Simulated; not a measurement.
# Magnetic state of EuHCl from several starts, part 2 of 2

Aim: find out whether EuHCl carries moments, and which collinear order costs least.

Plane-wave spin-polarised DFT; first run at PBEsol with U = 6 eV on Eu f; each input names its own settings.

So far. Step 4 (Order 3, typed as antiferro q=(0,1/2,0) +−+−): The run ends antiferromagnetic, with moments up to 6.72 μB, 0.247 meV an atom above the first run in free energy. Step 5 (Run 4 (antiferro q=(0,0,1/2) +−+−)): The run ends antiferromagnetic, with moments up to 6.72 μB, 0.172 meV an atom above the first run in free energy.

## 6. Order 5, typed as antiferro q=(1/2,1/2,0) +−+−

Level of this step: PBEsol with U = 6 eV on Eu f; plane-wave spin-polarised DFT, collinear, default PAW files, self-consistent single point.

The density is converged from the given moments; the state reached depends on that start.

The cell is doubled to 12 atoms to hold this order.

This run holds the same structure in another cell (a 4.019 → 8.038 Å, b 4.019 → 5.684 Å, c 13.860 → 6.930 Å, γ 90.0 → 45.0°).

File input.yaml:

```yaml
crystal:
  lattice:
    - [8.03795318, 0.0, 0.0]
    - [4.01897659, 4.01897659, 0.0]
    - [0.0, 0.0, 6.92998795]
  atoms:
    - { symbol: Eu, position: [0.75, 0.5, 0.7985435], spin: 7.0 }
    - { symbol: Eu, position: [0.25, 0.5, 0.7985435], spin: -7.0 }
    - { symbol: Eu, position: [0.25, 0.0, 0.2014565], spin: 7.0 }
    - { symbol: Eu, position: [0.75, 0.0, 0.2014565], spin: -7.0 }
    - { symbol: H, position: [0.0, 0.0, 0.0] }
    - { symbol: H, position: [0.5, 0.0, 0.0] }
    - { symbol: H, position: [0.0, 0.5, 0.0] }
    - { symbol: H, position: [0.5, 0.5, 0.0] }
    - { symbol: Cl, position: [0.75, 0.5, 0.35055127] }
    - { symbol: Cl, position: [0.25, 0.5, 0.35055127] }
    - { symbol: Cl, position: [0.25, 0.0, 0.64944873] }
    - { symbol: Cl, position: [0.75, 0.0, 0.64944873] }
magnetization:
  spin_polarized: true
kpoints:
  mp_grid: { grid: [3, 6, 4] }
hamiltonian:
  xc: pbesol
  hubbard:
    sites: [{ species: Eu, l: f, u_eff: 6.0 }]
    projectors: ortho-atomic
scf:
  occupations: { method: fermi_dirac, width: 0.02 }
checkpoint:
  write: ground.run
  compress: false
  write_wavefunctions: false
  write_every: 100000
```

Command:

```
$ dft run input.yaml --threads 4 --pin off --max-ram 8192MiB --backend cpu --events-out ev --progress --plain --runs-dir out
```

Numbers of over 12 decimals in the logs are rounded to 6 here.

Output:

```text
[...]
Crystal: 12 atoms, lattice volume = 223.869 Å³
Basis set: ecut = 420 eV, 4363 PW (Γ)
Bands: 82, of which v1, the nominal top of the filled ones, is band 50 counted from 1 (49 counted from 0)
Symmetry: 8 space group operations
[...]
k-points: 24 of 72
[...]
k-point 1 ↑: bands = [... 46 lower, 7.7052, 7.7254, 7.7416, 7.7971, 10.5548, 11.5213, 11.6657, 11.6895, ... 28 higher]
  k-point 2 ↑: bands = [... 46 lower, 7.6941, 7.7018, 7.7643, 7.8291, 10.3364, 11.3250, 12.3581, 12.3663, ... 28 higher]
  k-point 23 ↓: bands = [... 46 lower, 7.7236, 7.7236, 7.8349, 7.8349, 12.1897, 12.1897, 12.2989, 12.2989, ... 28 higher]
Occupation matrices written to <dir>
[key lines of the parts left out:]
SCF converged after 13 iterations (7 of them in the search for the orbital order of the open f shells)
Magnetization: 0.0000 μB (50.0000 up, 50.0000 down)
Free energy (F): -38981.283855 eV
Fermi energy:    9.155287 eV
```

Run time: 40 s. Hardware: 4 threads of Arm Neoverse V2, shared host; peak memory 1.2 GiB; 2.6 min of CPU time.

The run ends antiferromagnetic, with moments up to 6.72 μB, 0.199 meV an atom above the first run in free energy.

## 7. Run 6 (antiferro q=(0,0,1/2) +−−+)

The cell is doubled to 12 atoms to hold this order.

input.yaml, the sections that differ from step 6:

```yaml
crystal:
  lattice:
    - [4.01897659, 0.0, 0.0]
    - [0.0, 4.01897659, 0.0]
    - [0.0, 0.0, 13.8599759]
  atoms:
    - { symbol: Eu, position: [0.0, 0.5, 0.39927175], spin: 7.0 }
    - { symbol: Eu, position: [0.0, 0.5, 0.89927175], spin: -7.0 }
    - { symbol: Eu, position: [0.5, 0.0, 0.10072825], spin: -7.0 }
    - { symbol: Eu, position: [0.5, 0.0, 0.60072825], spin: 7.0 }
    - { symbol: H, position: [0.0, 0.0, 0.0] }
    - { symbol: H, position: [0.0, 0.0, 0.5] }
    - { symbol: H, position: [0.5, 0.5, 0.0] }
    - { symbol: H, position: [0.5, 0.5, 0.5] }
    - { symbol: Cl, position: [0.0, 0.5, 0.175275635] }
    - { symbol: Cl, position: [0.0, 0.5, 0.675275635] }
    - { symbol: Cl, position: [0.5, 0.0, 0.324724365] }
    - { symbol: Cl, position: [0.5, 0.0, 0.824724365] }
kpoints:
  mp_grid: { grid: [6, 6, 2] }
# magnetization, hamiltonian, scf, checkpoint: as in step 6
```

Output:

```text
[...]
Crystal: 12 atoms, lattice volume = 223.869 Å³
Basis set: ecut = 420 eV, 4375 PW (Γ)
Bands: 82, of which v1, the nominal top of the filled ones, is band 50 counted from 1 (49 counted from 0)
Symmetry: 16 space group operations
[...]
k-points: 20 of 72
[...]
k-point 1 ↑: bands = [... 46 lower, 7.7363, 7.7531, 7.7531, 7.8392, 10.3011, 10.8558, 11.3660, 11.7711, ... 28 higher]
  k-point 2 ↑: bands = [... 46 lower, 7.7414, 7.7608, 7.7846, 7.9807, 10.7629, 11.4216, 11.4449, 11.5744, ... 28 higher]
  k-point 19 ↓: bands = [... 46 lower, 7.6518, 7.6518, 7.7322, 7.7322, 11.4999, 11.4999, 11.8923, 11.8923, ... 28 higher]
Occupation matrices written to <dir>
[key lines of the parts left out:]
SCF converged after 13 iterations (8 of them in the search for the orbital order of the open f shells)
Magnetization: 0.0000 μB (50.0000 up, 50.0000 down)
Free energy (F): -38981.283888 eV
Fermi energy:    9.146899 eV
```

Run time: 39 s. Hardware: 4 threads; peak memory 1.1 GiB.

The run ends antiferromagnetic, with moments up to 6.72 μB, 0.197 meV an atom above the first run in free energy.

## 8. The states side by side

Lowest of the starts tried; no proof of the ground state. Ranking, by row:

```csv
typed order,final state,order kept,energy over the lowest (meV an atom),energy (meV a magnetic atom),largest moment (μB),net moment (μB a cell),atoms
ferro ++,ferromagnetic,yes,0,0,6.72,14,6
"antiferro q=(0,0,1/2) +-+-",antiferromagnetic,yes,0.172,0.515,6.724,0,12
"antiferro q=(0,0,1/2) +--+",antiferromagnetic,yes,0.197,0.59,6.72,0,12
"antiferro q=(1/2,1/2,0) +-+-",antiferromagnetic,yes,0.199,0.598,6.724,0,12
antiferro +-,antiferromagnetic,yes,0.238,0.715,6.724,0,6
"antiferro q=(0,1/2,0) +-+-",antiferromagnetic,yes,0.247,0.742,6.723,0,12
```

## 9. Against a Heisenberg model

Couplings from a run on the lowest state (constrained moments), the nearest shells, then any above a tenth of the largest J:

```csv
pair,distance (Å),mean J (meV),range within the shell (meV)
Eu–Eu,3.98,0.0881,0
Eu–Eu,4.02,0.0935,0
Eu–Eu,5.02,0.0733,0
Eu–Eu,5.68,0.0386,0
Eu–Eu,6.93,0.0438,0
Eu–Eu,6.94,-0.0089,0
Eu–Eu,7.58,3.9e-4,0
Eu–Eu,8.01,4.7e-4,0
```

With E = −Σ J e·e over ordered pairs, summed pair by pair out to 11.43 Å, the orders cost (meV a magnetic atom):

```csv
typed order,self-consistent,from the couplings
ferro ++,0.0,0.0
"antiferro q=(0,0,1/2) +-+-",0.5,0.8
"antiferro q=(0,0,1/2) +--+",0.6,0.8
"antiferro q=(1/2,1/2,0) +-+-",0.6,1.3
antiferro +-,0.7,1.2
"antiferro q=(0,1/2,0) +-+-",0.7,1.3
```

## 10. What came out

```json
{
  "lowest state found": "ferromagnetic (typed ferro ++)",
  "largest site moment in that state": "6.72 μB",
  "net moment a cell in that state": "14 μB",
  "next state": "antiferromagnetic, 0.515 meV a magnetic atom higher"
}
```

Of the runs that finished, the ferromagnetic state from the start «ferro ++» lies lowest, with moments up to 6.72 μB, 0.51 meV a magnetic atom below the next, an antiferromagnetic state. The two lowest states lie so close that the mesh, the functional or spin–orbit coupling could swap them. The moments on Eu change by no more than 1 % between the orders, so they keep their size. The couplings rank the orders otherwise than the self-consistent runs; why was not tested.

**Limits.** Only 6 distinct collinear end states were compared; further patterns, canted and longer-period orders are not in the ranking. The cell is a computed entry of a database, at its computed volume; whether it is the phase that this substance takes at low temperature was not checked, so the results belong to this structure alone. The 4f shell is half filled, so it carries no orbital moment to first order.

[Logs and program files are shortened in this print: banners, set-up blocks, solver, clock and traceback lines can be left out without a mark of their own.]

[Logs are printed without paths, hosts, clocks, repeated set-up lines and the standing remarks that a program may print on its own settings, such as how far it seeks lower states.]

[Hosts, paths, dates, database ids (printed as entryN), source tags and the programs' standing remarks are cut or masked in the printed files.]

[Where a cell is said to come from a database of computed structures, the database is the Materials Project.]
